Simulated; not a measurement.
# Monolayer LaGeI: surface electronic structure, part 4 of 5

Aim: the bands that angle-resolved photoemission would see on monolayer LaGeI, and the vacuum level.

DFT, PBEsol+U, plane-wave PAW, default files, scalar-relativistic (the session's first sound run).

So far, work function, upper face (eV): step 3 (relaxing the atoms, PBEsol+U) 4.21; step 4 (bands by layer, PBEsol+U) 4.21; step 5 (with spin–orbit coupling, PBEsol+U spin-orbit) 4.18.

## Step 6: Before relaxation

This step: DFT, PBEsol+U, plane-wave PAW, default files, scalar-relativistic.

The unrelaxed cell shows how much of the result comes from relaxation.

Input file input.yaml:

```yaml
crystal:
  lattice:
    - [4.405550174, 0.0, 0.0]
    - [-2.202775087, 3.815318368, 0.0]
    - [0.0, 0.0, 23.3359135679]
  atoms:
    - { symbol: I, position: [0.333333333, 0.666666667, 0.678606969] }
    - { symbol: La, position: [0.0, 0.0, 0.587875498] }
    - { symbol: Ge, position: [0.666666667, 0.333333333, 0.50471554] }
    - { symbol: Ge, position: [0.333333333, 0.666666667, 0.49528446] }
    - { symbol: La, position: [0.0, 0.0, 0.412124502] }
    - { symbol: I, position: [0.666666667, 0.333333333, 0.321393031] }
kpoints:
  mp_grid: { grid: [12, 12, 1] }
scf:
  occupations: { method: fermi_dirac, width: 0.05 }
  n_extra_bands: 12
hamiltonian:
  xc: pbesol
  pseudopotentials: { kind: paw }
  hubbard: [{ species: La, l: f, u_eff: 6 }]
output:
  forces: true
  write_potential: true
  volumetric_format: []
  efg: { contact_densities: true }
  dos:
    projected: true
    de: 0.05
    e_range: [-30, 12]
    method: { smearing: { sigma: 0.15, scheme: gaussian } }
  eigenstates:
    kpoints:
      - [0.33333333, 0.33333333, 0.0]
      - [0.31666667, 0.31666667, 0.0]
      - [0.3, 0.3, 0.0]
      - [0.28333333, 0.28333333, 0.0]
      - [0.26666667, 0.26666667, 0.0]
      - [0.25, 0.25, 0.0]
      # [... 40 more points ...]
      - [0.36666667, 0.26666667, 0.0]
      - [0.35, 0.3, 0.0]
    e_range: [-8.0, 4.0]
    unfold:
      supercell_matrix: [[1, 0, 0], [0, 1, 0], [0, 0, 1]]
      layers:
        axis: 3
        edges: [0.149983, 0.433844, 0.433944, 0.566056, 0.566156, 0.850017]
```

On the command line:

```console
> dft run input.yaml --threads 4 --pin off --max-ram 12288MiB --backend cpu --events-out ev --progress --plain --runs-dir out
```

Numbers of over 12 decimals in the logs are rounded to 6 here.

The log of the run:

```text
[...]
Crystal: 6 atoms, lattice volume = 392.243 Å³
Basis set: ecut = 420 eV, 7727 PW (Γ), exchange–correlation on 60×60×320 points (8 copies of the dense FFT grid, shifted against one another)
Bands: 54, of which v1, the nominal top of the filled ones, is band 42 counted from 1 (41 counted from 0)
Symmetry: 12 space group operations
[...]
k-points: 19 of 144
[...]
SCF iter   1: F=—  HF=-35701.403792 eV  |F-HF|=—  |Δ(HF+E_count)|=         —  Δρ=1.51e-2  dr2=5.81e0  ethr=3.10e-3  ⟨swp⟩=10.6  Hψ=4403  notcnv=0  defer=17
[...]
SCF iter   9: F=-35700.318920 eV  HF=-35700.318920 eV  |F-HF|=1.49e-8  |Δ(HF+E_count)|=   1.32e-7  Δρ=4.51e-6  dr2=8.00e-8  ethr=1.19e-10  ⟨swp⟩=32.5  Hψ=11890  notcnv=0
SCF 1 converged in 9 iterations: F = -35700.318920 eV  dr2 = 8.00e-8
[...]
WARN: The input density's exchange-correlation potential varies sharply where the density is thin. Do not read a vacuum level from v_tot or v_xc, or from such a field of the output density. On a cell that repeats whose density bears no net charge and no dipole along the vacuum's axis use v_es (v_loc + v_h of the components); under efield.dipole_correction with no amplitude use v_es + v_field, which holds any external [...]
SCF converged after 9 iterations
Free energy (F): -35700.318920 eV
[...]
Internal energy: -35700.301360 eV  (E = F + TS)
E sigma→0 (E₀):  -35700.310140 eV
Entropy (-TS):   -0.017560 eV (-2.927 meV/atom)
Fermi energy:    2.477921 eV
[...]
--- Forces (eV/Å), atoms counted from 1 ---
  atom   1  I      0.00000000    -0.00000000    -0.19714889
  atom   2  La     0.00000000    -0.00000000     0.02660273
  atom   3  Ge     0.00000000    -0.00000000    -0.03368745
  atom   4  Ge    -0.00000000     0.00000000     0.03368745
  atom   5  La     0.00000000     0.00000000    -0.02660273
  atom   6  I      0.00000000     0.00000000     0.19714889
  max |Σ_I F_I| component: 2.78e-17 eV/Å
[...]
atom   1  I  V_zz =    +1.322885   η = 0.0000   by run symmetry: allowed
            electrostatic potential = -8881.972637 V   contact ρ = 1601677.290564 e/Å³
  atom   2  La V_zz =    -2.412811   η = 0.0000   by run symmetry: allowed
            electrostatic potential = -9864.404311 V   contact ρ = 2244022.881509 e/Å³
  atom   3  Ge V_zz =    -9.733213   η = 0.0000   by run symmetry: allowed
            electrostatic potential = -4315.267545 V   contact ρ = 209857.795738 e/Å³
  atom   4  Ge V_zz =    -9.733213   η = 0.0000   by run symmetry: allowed
            electrostatic potential = -4315.267545 V   contact ρ = 209857.795738 e/Å³
  atom   5  La V_zz =    -2.412811   η = 0.0000   by run symmetry: allowed
            electrostatic potential = -9864.404311 V   contact ρ = 2244022.881509 e/Å³
  atom   6  I  V_zz =    +1.322885   η = 0.0000   by run symmetry: allowed
            electrostatic potential = -8881.972637 V   contact ρ = 1601677.290564 e/Å³
--- Band table (eV; the first three rows and the last of 19) ---
  k-point 0: bands = [... 38 lower, 0.0823, 0.0823, 0.1761, 2.0689, 2.2829, 2.2829, 3.4750, 3.4750, ... 8 higher]
  k-point 1: bands = [... 38 lower, -0.0817, -0.0431, 0.7632, 1.9448, 2.4904, 2.5261, 3.1847, 3.5193, ... 8 higher]
  k-point 2: bands = [... 38 lower, -0.2564, 0.0042, 1.2084, 1.9795, 2.5947, 2.9742, 3.3504, 3.6780, ... 8 higher]
  k-point 18: bands = [... 38 lower, -1.0068, 0.5539, 0.5539, 3.3111, 3.3111, 3.9246, 4.6880, 4.6880, ... 8 higher]
Occupation matrices written to <dir>
```

Elapsed: 16 s, on 4 threads of AMD EPYC 9R14 (Zen 4), shared host; peak memory 2 GiB.

This step gave:

| Property | Result |
| --- | --- |
| free energy | -35700.3189 eV |
| energy at zero smearing | -35700.3101 eV |
| smearing term TS | 0.01756 eV |
| Fermi energy | 2.478 eV |
| DOS at the Fermi level | 1.999 states/eV/cell |
| work function, upper face | 4.238 eV |
| work function, lower face | 4.238 eV |

A(k,E), total over k along the path and E. Zero: Fermi level.

Ten even steps from '0' (0.0 eV⁻¹) to '9' (6.5 eV⁻¹), each cell a mean:
```
542356546757975664345455544555
656543565664336655545654455346
243124423357885433366322233542
211222253222222245521111223322
431001124434443332222211100014
013421001331013432100000000020
000134322235653210000000000200
000000244222222222100000002000
000012211200000122333211120000
222210000021002100112344322222
332211111113431110001122222333
000112234578787654433211100000
112346778987878975445555553211
999975565323432258877666679999
655567653233233223566554444556
222220001232223310001123333222
000000000210001200000000000000
000000001000000020000000000000
000000010000000001000000000000
000000110000000000200000000000
000001100000000000020000000000
000011000000000000002000000000
```
Columns: k along the path (Å⁻¹) from 0 to 2.25; rows upwards: E (eV) from -7.7 to 2.97.

Peaks of A(k,E) at the labelled points: for each region the eleven nearest the zero at most, each over 6 % of that point's highest, and the highest may be left out; weight and spread sum the levels within three half widths or 0.3 eV, so near peaks share levels. Peaks of the spectral function, the first 40 of 86 rows:

| point | weight on | E (eV) | A (1/eV) | weight near the peak | rms spread of levels (eV) |
| --- | --- | --- | --- | --- | --- |
| K | total | -4.72 | 3.427 | 1 | 0 |
| K | total | -4.02 | 7.273 | 3 | 0.114 |
| K | total | -3.78 | 5.355 | 6 | 0.229 |
| K | total | -3.52 | 9.906 | 4 | 0.117 |
| K | total | -1.92 | 6.444 | 2 | 0 |
| K | total | 0.84 | 6.517 | 2 | 0 |
| K | total | 1.44 | 3.544 | 1 | 0 |
| K | total | 2.22 | 7.299 | 3 | 0.093 |
| K | total | 2.38 | 4.977 | 3 | 0.093 |
| K | total | 2.9 | 6.848 | 2 | 0 |
| K | top | -4.72 | 0.554 | 0.139 | 0 |
| K | top | -4.02 | 3.517 | 1.47 | 0.114 |
| K | top | -3.78 | 2.573 | 2.83 | 0.229 |
| K | top | -3.52 | 4.522 | 1.852 | 0.118 |
| K | top | -1.92 | 1.129 | 0.344 | 0 |
| K | top | 0.84 | 1.727 | 0.527 | 0 |
| K | top | 1.44 | 1.009 | 0.282 | 0 |
| K | top | 2.22 | 2.28 | 0.99 | 0.096 |
| K | top | 2.4 | 1.787 | 0.99 | 0.096 |
| K | top | 2.9 | 2.61 | 0.763 | 0 |
| K | middle | -4.72 | 2.317 | 0.723 | 0 |
| K | middle | -3.5 | 0.91 | 0.295 | 0.065 |
| K | middle | -1.92 | 4.181 | 1.311 | 0 |
| K | middle | 0.84 | 3.057 | 0.944 | 0 |
| K | middle | 1.44 | 1.525 | 0.436 | 0 |
| K | middle | 2.22 | 2.734 | 1.017 | 0.082 |
| K | middle | 2.9 | 1.623 | 0.472 | 0 |
| Γ | total | -3.86 | 3.641 | 1 | 0 |
| Γ | total | -3.46 | 4.074 | 1 | 0 |
| Γ | total | -3.08 | 7.724 | 4 | 0.122 |
| Γ | total | -2.86 | 7.814 | 4 | 0.122 |
| Γ | total | -2.38 | 8.675 | 3 | 0.044 |
| Γ | total | -0.4 | 4.502 | 3 | 0.101 |
| Γ | total | -0.2 | 7.074 | 3 | 0.101 |
| Γ | total | 1 | 6.636 | 2 | 0 |
| Γ | total | 1.84 | 7.867 | 4 | 0.094 |
| Γ | total | 2 | 8.126 | 4 | 0.094 |
| Γ | total | 2.82 | 10.21 | 4 | 0.064 |
| Γ | top | -3.86 | 1.662 | 0.487 | 0 |
| Γ | top | -3.46 | 0.736 | 0.127 | 0 |

The DOS has structure finer than the step of the table below, so its rows give means over 1 eV, whole bins alone (the curve runs from -26.6 to 2.58 eV). Peaks (eV: height): total -24.4: 53.2, -17.2: 27.2, -13.2: 12.4, -3.8: 10.4; I 5p -3.5: 7.67; La 5d -3.8: 1.39, -1.1: 1.45, -0.5: 1.43, 1.1: 3.50; Ge 4p -3.8: 1.80, -3.3: 1.29, -2.4: 2.26, -1.6: 1.14; Ge 4s -9.7: 1.08, -8.1: 0.829, -7.5: 0.464, 1.1: 0.416.

* holds the states left over by the projection beside any projected weight of its own. The DOS by E, zero at the Fermi level; means over each step; 7 of 11 lines; values in states/eV/cell:

| E (eV) | total | I 5p | La 5d | Ge 4p | Ge 4s | La 6s | La 6p* |
| --- | --- | --- | --- | --- | --- | --- | --- |
| -26 | 0 | 0 | 0 | 0 | 0 | 0 | 0 |
| -25 | 9.14 | 3.0e-5 | 0.00191 | 0.00345 | 0.00171 | 5.1e-4 | 0 |
| -24 | 10.9 | 2.5e-5 | 0.00214 | 0.00314 | 0.00110 | 4.1e-4 | 0 |
| -23 | 0 | 0 | 0 | 0 | 0 | 0 | 0 |
| -22 | 0 | 0 | 0 | 0 | 0 | 0 | 0 |
| -21 | 0 | 0 | 0 | 0 | 0 | 0 | 0 |
| -20 | 0 | 0 | 0 | 0 | 0 | 0 | 0 |
| -19 | 0 | 0 | 0 | 0 | 0 | 0 | 0 |
| -18 | 1.01 | 0.00765 | 0.00427 | 0.0262 | 0.0152 | 0.00383 | 0 |
| -17 | 11.0 | 0.0647 | 0.0351 | 0.191 | 0.0394 | 0.0347 | 0 |
| -16 | 0 | 0 | 0 | 0 | 0 | 0 | 0 |
| -15 | 0 | 0 | 0 | 0 | 0 | 0 | 0 |
| -14 | 0.191 | 1.2e-4 | 0.00412 | 1.9e-4 | 1.6e-4 | 0.0129 | 0.00545 |
| -13 | 3.81 | 0.00205 | 0.146 | 0.00226 | 9.6e-4 | 0.116 | 0.104 |
| -12 | 0 | 0 | 0 | 0 | 5.1e-6 | 1.3e-6 | 0 |
| -11 | 0.583 | 5.5e-4 | 0.0287 | 0.0379 | 0.389 | 0.0818 | 0.0354 |
| -10 | 1.22 | 5.2e-4 | 0.139 | 0.190 | 0.772 | 0.0545 | 0.0606 |
| -9 | 0.363 | 1.3e-4 | 0.0495 | 0.0817 | 0.215 | 0.00202 | 0.0130 |
| -8 | 0.881 | 0.00157 | 0.102 | 0.255 | 0.478 | 0.0177 | 0.0206 |
| -7 | 0.449 | 0.00103 | 0.0549 | 0.140 | 0.240 | 0.00304 | 0.00665 |
| -6 | 0.257 | 0.00110 | 0.0312 | 0.0821 | 0.136 | 0.00146 | 0.00236 |
| -5 | 0.743 | 0.202 | 0.0900 | 0.272 | 0.0954 | 0.0698 | 0.00747 |
| -4 | 7.62 | 5.06 | 0.937 | 1.05 | 0.0714 | 0.337 | 0.104 |
| -3 | 6.30 | 4.46 | 0.704 | 0.892 | 0.0373 | 0.0674 | 0.0852 |
| -2 | 2.49 | 0.401 | 0.634 | 1.28 | 0.0589 | 0.0236 | 0.0712 |
| -1 | 2.41 | 0.140 | 1.16 | 0.789 | 0.194 | 0.0249 | 0.0616 |
| 0 | 1.74 | 0.126 | 0.993 | 0.402 | 0.107 | 0.0118 | 0.0532 |
| 1 | 3.17 | 0.194 | 2.06 | 0.348 | 0.240 | 0.0650 | 0.153 |
| 2 | 5.78 | 0.298 | 3.91 | 0.520 | 0.130 | 0.156 | 0.375 |

From the Fermi level. Table of planar mean, electrostatic potential by z:

| z (Å) | planar mean, electrostatic potential (eV) |
| --- | --- |
| 0 | 4.24 |
| 1 | 4.24 |
| 2 | 4.24 |
| 3 | 4.24 |
| 4 | 4.24 |
| 5 | 4.21 |
| 6 | 3.69 |
| 7 | -1.43 |
| 8 | -2.63 |
| 9 | -5.94 |
| 10 | -7.70 |
| 11 | -5.23 |
| 12 | -8.97 |
| 13 | -4.72 |
| 14 | -8.40 |
| 15 | -2.27 |
| 16 | -1.42 |
| 17 | 2.71 |
| 18 | 4.16 |
| 19 | 4.23 |
| 20 | 4.24 |
| 21 | 4.24 |
| 22 | 4.24 |
| 23 | 4.24 |

Levels are drawn here with a half width of 0.1 eV, so heights of A(k,E) don't compare between steps with other widths.

The two runs compared:

| quantity | this run | base run | difference |
| --- | --- | --- | --- |
| work function, upper face (eV) | 4.2383 | 4.2108 | 0.0275 |
| work function, lower face (eV) | 4.2383 | 4.2108 | 0.0275 |
| DOS at the Fermi level (states/eV/cell) | 1.9989 | 1.9663 | 0.0326 |

## Step 7: Maps in the surface zone

Analysers record intensity over the zone at fixed energy, so the same weights are taken on a square grid of wave vectors.

Input file input.yaml:

```yaml
crystal:
  lattice:
    - [4.4055501738, 0.0, 0.0]
    - [-2.2027750869, 3.8153183682, 0.0]
    - [0.0, 0.0, 23.3359135679]
  atoms:
    - { symbol: I, position: [0.3333333333, 0.6666666667, 0.6737205424] }
    - { symbol: La, position: [0.0, 0.0, 0.5860321142] }
    - { symbol: Ge, position: [0.6666666667, 0.3333333333, 0.5044967765] }
    - { symbol: Ge, position: [0.3333333333, 0.6666666667, 0.4955032235] }
    - { symbol: La, position: [0.0, 0.0, 0.4139678858] }
    - { symbol: I, position: [0.6666666667, 0.3333333333, 0.3262794576] }
kpoints:
  mp_grid: { grid: [12, 12, 1] }
scf:
  occupations: { method: fermi_dirac, width: 0.05 }
  n_extra_bands: 12
hamiltonian:
  xc: pbesol
  pseudopotentials: { kind: paw }
  hubbard: [{ species: La, l: f, u_eff: 6 }]
output:
  forces: true
  write_potential: true
  volumetric_format: []
  eigenstates:
    kpoints:
      - [0.2841104, -0.2620338, 0.0]
      - [0.3556994, -0.2978282, 0.0]
      - [0.4272884, -0.3336227, 0.0]
      - [0.4988773, -0.3694172, 0.0]
      - [-0.4295337, -0.4052117, 0.0]
      - [-0.3579448, -0.4410062, 0.0]
      # [... 113 more points ...]
      - [-0.071589, 0.0357945, 0.0]
      - [0.0, 0.0, 0.0]
    e_range: [-3.0, 1.5]
    unfold:
      supercell_matrix: [[1, 0, 0], [0, 1, 0], [0, 0, 1]]
      layers:
        axis: 3
        edges: [0.154869, 0.435263, 0.435363, 0.564637, 0.564737, 0.84513]
```

The log of the run:

```text
[...]
Crystal: 6 atoms, lattice volume = 392.243 Å³
Basis set: ecut = 420 eV, 7727 PW (Γ), exchange–correlation on 60×60×320 points (8 copies of the dense FFT grid, shifted against one another)
Bands: 54, of which v1, the nominal top of the filled ones, is band 42 counted from 1 (41 counted from 0)
Symmetry: 12 space group operations
[...]
k-points: 19 of 144
[...]
SCF iter   1: F=—  HF=-35701.491008 eV  |F-HF|=—  |Δ(HF+E_count)|=         —  Δρ=1.53e-2  dr2=6.40e0  ethr=3.10e-3  ⟨swp⟩=10.7  Hψ=4397  notcnv=0  defer=20
[...]
SCF iter   9: F=-35700.326472 eV  HF=-35700.326472 eV  |F-HF|=5.22e-8  |Δ(HF+E_count)|=   1.22e-7  Δρ=4.91e-6  dr2=9.49e-8  ethr=1.19e-10  ⟨swp⟩=32.5  Hψ=11830  notcnv=0
SCF 1 converged in 9 iterations: F = -35700.326472 eV  dr2 = 9.49e-8
[...]
SCF converged after 9 iterations
Free energy (F): -35700.326472 eV
[...]
Internal energy: -35700.308935 eV  (E = F + TS)
E sigma→0 (E₀):  -35700.317703 eV
Entropy (-TS):   -0.017537 eV (-2.923 meV/atom)
Fermi energy:    2.471689 eV
[...]
--- Forces (eV/Å), atoms counted from 1 ---
  atom   1  I     -0.00000000     0.00000000     0.10313435
  atom   2  La     0.00000000     0.00000000     0.06492435
  atom   3  Ge     0.00000000     0.00000000     0.00763467
  atom   4  Ge     0.00000000     0.00000000    -0.00763467
  atom   5  La    -0.00000000     0.00000000    -0.06492435
  atom   6  I     -0.00000000     0.00000000    -0.10313435
  max |Σ_I F_I| component: 3.70e-17 eV/Å
--- Band table (eV; the first three rows and the last of 19) ---
  k-point 0: bands = [... 38 lower, 0.0350, 0.0350, 0.2535, 2.1579, 2.2345, 2.2345, 3.5406, 3.5406, ... 8 higher]
  k-point 1: bands = [... 38 lower, -0.0964, -0.0243, 0.7563, 1.9923, 2.4479, 2.5074, 3.2508, 3.5770, ... 8 higher]
  k-point 2: bands = [... 38 lower, -0.3260, 0.0872, 1.1991, 2.0021, 2.6102, 2.9449, 3.4052, 3.7198, ... 8 higher]
  k-point 18: bands = [... 38 lower, -0.9973, 0.6031, 0.6031, 3.3329, 3.3329, 3.8639, 4.7830, 4.7830, ... 8 higher]
Occupation matrices written to <dir>
```

It took 27 s on 4 threads; peak memory 3 GiB; 1.7 min of CPU time.

Numbers from this step:

| Property | Result |
| --- | --- |
| free energy | -35700.3265 eV |
| energy at zero smearing | -35700.3177 eV |
| smearing term TS | 0.01754 eV |
| Fermi energy | 2.472 eV |
| work function, upper face | 4.211 eV |
| work function, lower face | 4.211 eV |

A(k, E = +0.00 eV), top over kx and ky. Zero: Fermi level; centre [0, 0, 0]; axes [1, 0, 0], [0, 1, 0].

Ten even steps from '0' (0.01 eV⁻¹) to '9' (1.33 eV⁻¹):
```
000000230000032000000
100060020000020060001
253100010000010001352
000030020000020030000
000000430000034000000
000000030000030000000
000000014000410000000
000000002717200000000
200000005535500000002
005000022969220000500
000145254616452541000
005000022969220000500
200000005535500000002
000000002717200000000
000000014000410000000
000000030000030000000
000000430000034000000
000030020000020030000
253100010000010001352
100060020000020060001
000000230000032000000
```
Columns: kx (Å⁻¹) from -1.02 to 1.02; rows upwards: ky (Å⁻¹) from -1.02 to 1.02.

[end of part 4 of 5]

[Logs are printed without paths, hosts, clocks, repeated set-up lines and the standing remarks that a program may print on its own settings, such as how far it seeks lower states.]

[Hosts, paths, dates, database ids (printed as entryN), source tags and the programs' standing remarks are cut or masked in the printed files.]

[Maps of the electrostatic potential energy from the program leave out the sawtooth potential of an applied field or a dipole correction, so their vacuum need not be flat; work functions include it.]
